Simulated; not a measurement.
# Li2MnBr4: checking a spin model with pencil and paper

The couplings of Li2MnBr4 come from one DFT run. What ordering temperature do they give in mean field, and can the program's values be reproduced by hand?

Method: PBE with U = 4 eV on Mn d; plane-wave spin-polarised DFT, collinear, default PAW files, exchange couplings from one run's states.

In doubt: couplings from runs with rigid moments are approximate, which bears on exchange couplings and what follows from them.

## (1) The structure

The structure is tetragonal, space group I4/mmm (No. 139). Conventional cell: a = 5.520 Å, b = 5.520 Å, c = 10.977 Å, α = 90.00°, β = 90.00°, γ = 90.00°. Nearest to Li lie 6 Br at 2.74 to 2.76 Å. Nearest to Mn lie 6 Br at 2.61 to 2.76 Å. Nearest to Br lie 1 Mn at 2.61 Å and 4 Li at 2.76 Å. Nearest to Br lie 2 Li at 2.74 Å and 2 Mn at 2.76 Å. Farther neighbours and most contacts between anions are not listed.

## (2) The couplings

input.yaml reads:

```yaml
crystal:
  lattice:
    - [-2.760139, 2.760139, 5.488623]
    - [2.760139, -2.760139, 5.488623]
    - [5.520278, 5.520278, -10.977246]
  atoms:
    - { symbol: Li, position: [0.75, 0.25, 0.25] }
    - { symbol: Li, position: [0.75, 0.25, 0.75] }
    - { symbol: Li, position: [0.25, 0.75, 0.25] }
    - { symbol: Li, position: [0.25, 0.75, 0.75] }
    - { symbol: Mn, position: [0.5, 0.5, 0.0], spin: 4.5 }
    - { symbol: Mn, position: [0.5, 0.5, 0.5], spin: -4.5 }
    - { symbol: Br, position: [0.262574, 0.262574, 0.0] }
    - { symbol: Br, position: [0.262574, 0.262574, 0.5] }
    - { symbol: Br, position: [0.737426, 0.737426, 0.0] }
    - { symbol: Br, position: [0.737426, 0.737426, 0.5] }
    - { symbol: Br, position: [0.0, 0.5, 0.25] }
    - { symbol: Br, position: [0.0, 0.5, 0.75] }
    - { symbol: Br, position: [0.5, 0.0, 0.25] }
    - { symbol: Br, position: [0.5, 0.0, 0.75] }
magnetization:
  spin_polarized: true
kpoints:
  mp_grid: { grid: [8, 8, 4] }
  band_path:
    path:
      - [0.0, 0.0, 0.0]
      - [-0.5, -0.5, 1.0]
      - [-0.623553996, -0.376446004, 1.0]
      - [-0.376446004, 0.376446004, 0.0]
      - [0.0, 0.0, 0.0]
      - [0.0, 0.0, 0.5]
      - [-0.376446004, 0.376446004, 0.5]
    npoints: 11
hamiltonian:
  xc: pbe
  hubbard:
    sites: [{ species: Mn, l: d, u_eff: 4.0, starting_ns: occupation_matrices }]
    projectors: ortho-atomic
scf:
  occupations: { method: fermi_dirac, width: 0.1 }
  lower_state_search: "off"
output:
  write_bands: true
  eigenstates:
    nscf_kmesh: { grid: [10, 10, 5] }
    top_band: c98
    exchange_couplings: { magnetic: [{ species: Mn }], moments: rigid }
checkpoint:
  read: ground.run
```

On the command line:

```console
$ dft run input.yaml --threads 4 --pin off --max-ram 8192MiB --backend cpu --events-out ev --progress --plain --runs-dir out
```

Numbers of over 12 decimals in the logs are rounded to 6 here.

Log:

```text
hamiltonian.hubbard.sites[].starting_ns: atoms 4, 5 take their starting occupation matrices from occupation_matrices, whose run converged
Engine: dft, aarch64-unknown-linux-gnu
Pseudopotentials: kind: paw
Pseudopotential: Li, paw, valence charge 3, recommended cutoff 420 eV (normal), Li.paw
Pseudopotential: Mn, paw, valence charge 15, recommended cutoff 420 eV (normal), Mn.paw
[...]
k-point 0 ↑: bands = [... 45 lower, 2.6798, 2.7434, 2.7434, 3.0044, 6.4945, 7.2134, 7.2832, 7.3231, ... 15 higher]
  k-point 1 ↑: bands = [... 45 lower, 2.4317, 2.7330, 2.7943, 2.9001, 6.8530, 7.2398, 7.2772, 7.3167, ... 15 higher]
  k-point 2 ↑: bands = [... 45 lower, 2.2026, 2.7194, 2.7199, 2.9336, 7.2164, 7.2711, 7.3030, 7.3102, ... 15 higher]
  k-point 54 ↓: bands = [... 45 lower, 2.1870, 2.6892, 2.7869, 2.9058, 7.1527, 7.1756, 7.2655, 7.3036, ... 15 higher]
Occupation matrices written to <dir>
[key lines of the parts left out:]
SCF converged after 3 iterations
Magnetization: 0.0000 μB (49.0000 up, 49.0000 down)
Free energy (F): -30897.264596 eV
Fermi energy:    4.878355 eV
```

Elapsed: 5.8 min, on 4 threads of Arm Neoverse V1, shared host; peak memory 5.7 GiB.

This run about the antiferromagnetic state, at rigid moments, gave the couplings below. The convention is E = −Σ J_ij e_i·e_j over ordered pairs of unit vectors, so every pair counts twice and J > 0 favours parallel moments. The Mn atoms that carry the moments see the same couplings, so one of them stands for all; s is +1 for neighbours whose moment is parallel in this state and −1 for opposed ones.

```tsv
distance (Å)	neighbours z	s	J (meV)
5.52	4	-1	-2.49
6.74	4	+1	-0.0155
6.74	4	-1	-0.0164
7.81	4	+1	-0.113
```

Shells beyond 7.81 Å are left out: from this cut on the running sum stays, over the next shells, within 2.5 % of the sum out to 11.0 Å, so closeness to the program's value is partly built in; the exercise shows the formula.

## (3) The molecular field

Replace the neighbours of one spin by their thermal mean, ⟨e_j⟩ = s_j m ẑ. Since each pair enters the energy twice, the spin feels E = −h e_z with h = 2 J₀ m and J₀ = Σ z s J. A classical unit vector in this field has m = L(h/k_BT), and the Langevin function starts as L(x) ≈ x/3. A solution with m ≠ 0 first appears where 2 J₀/(3 k_BT) = 1.

| distance (Å) | z × s × J | term (meV) | running J₀ (meV) | 2 J₀/3k_B (K) |
| --- | --- | --- | --- | --- |
| 5.52 | 4 × (-1) × (-2.49) | 9.96 | 9.96 | 77.1 |
| 6.74 | 4 × (+1) × (-0.0155) | -0.062 | 9.90 | 76.6 |
| 6.74 | 4 × (-1) × (-0.0164) | 0.0656 | 9.96 | 77.1 |
| 7.81 | 4 × (+1) × (-0.113) | -0.452 | 9.51 | 73.6 |

With k_B = 0.08617 meV/K: T = 2 × 9.512 / (3 × 0.08617) = 73.6 K. The program, summing all shells, gives 74.3 K.

## (4) A check against total energies

The energy of a collinear order is −Σ z s J a spin, with the signs s of that order. Summed by program over every pair out to 11.0 Å, against the free energies of self-consistent runs at a smearing of 0.1 eV (meV a magnetic atom, above «antiferro q=(0,0,1/2) +−»; q in fractions of the reciprocal vectors of the smallest cell):

| typed order | from the couplings | self-consistent | largest moment (μB) |
| --- | --- | --- | --- |
| antiferro q=(0,1/2,0) +− | 9.06 | 8.78 | 4.51 |
| ferro + | 20.1 | 19.7 | 4.53 |

## (5) What came out

| Item | Value |
| --- | --- |
| J₀ from the table | 9.51 meV |
| mean-field temperature by hand | 73.6 K |
| mean-field temperature of the program | 74.3 K |

In words: The table gives J₀ = 9.51 meV and a mean-field temperature of 73.6 K, 0.99 % from the program's value. Summed by distance, the neighbours at 5.52 Å support the order most, with 9.96 meV. The negative terms, 2 of 4, work against the order and lower J₀ by 0.514 meV together. The couplings miss the energies of the other orders by up to 3 %; leaving out the last 1 Å of pairs moves the sums by under 0.01 meV. Mean field leaves out fluctuations and overshoots; the program gave no Tyablikov temperature for this state.

**Limits.** In sibling runs with other settings (strain; 3 of 3 at rigid moments) the mean-field temperature, where this order stays the lowest by its couplings, runs from 47.3 to 159 K. This exercise is set only for crystals whose listed pairs give the program's mean-field value within 4 %, so that agreement is no test of the method. Temperatures are for classical spins of fixed length. Couplings at rigid moments can miss size and sign. The cell is a computed entry of a database, at its computed volume; whether it is the phase that this substance takes at low temperature was not checked, so the results belong to this structure alone. Left out of this account: 3 Monte Carlo runs that failed a check (kept pairs that miss the full mean field or do not join the spins in all directions, a cold end out of equilibrium, or a doubtful anisotropy). The program's own search for lower states was off in the run that this rests on.

[Logs and program files are shortened in this print: banners, set-up blocks, solver, clock and traceback lines can be left out without a mark of their own.]

[Logs are printed without paths, hosts, clocks, repeated set-up lines and the standing remarks that a program may print on its own settings, such as how far it seeks lower states.]

[Hosts, paths, dates, database ids (printed as entryN), source tags and the programs' standing remarks are cut or masked in the printed files.]

[Where a cell is said to come from a database of computed structures, the database is the Materials Project.]
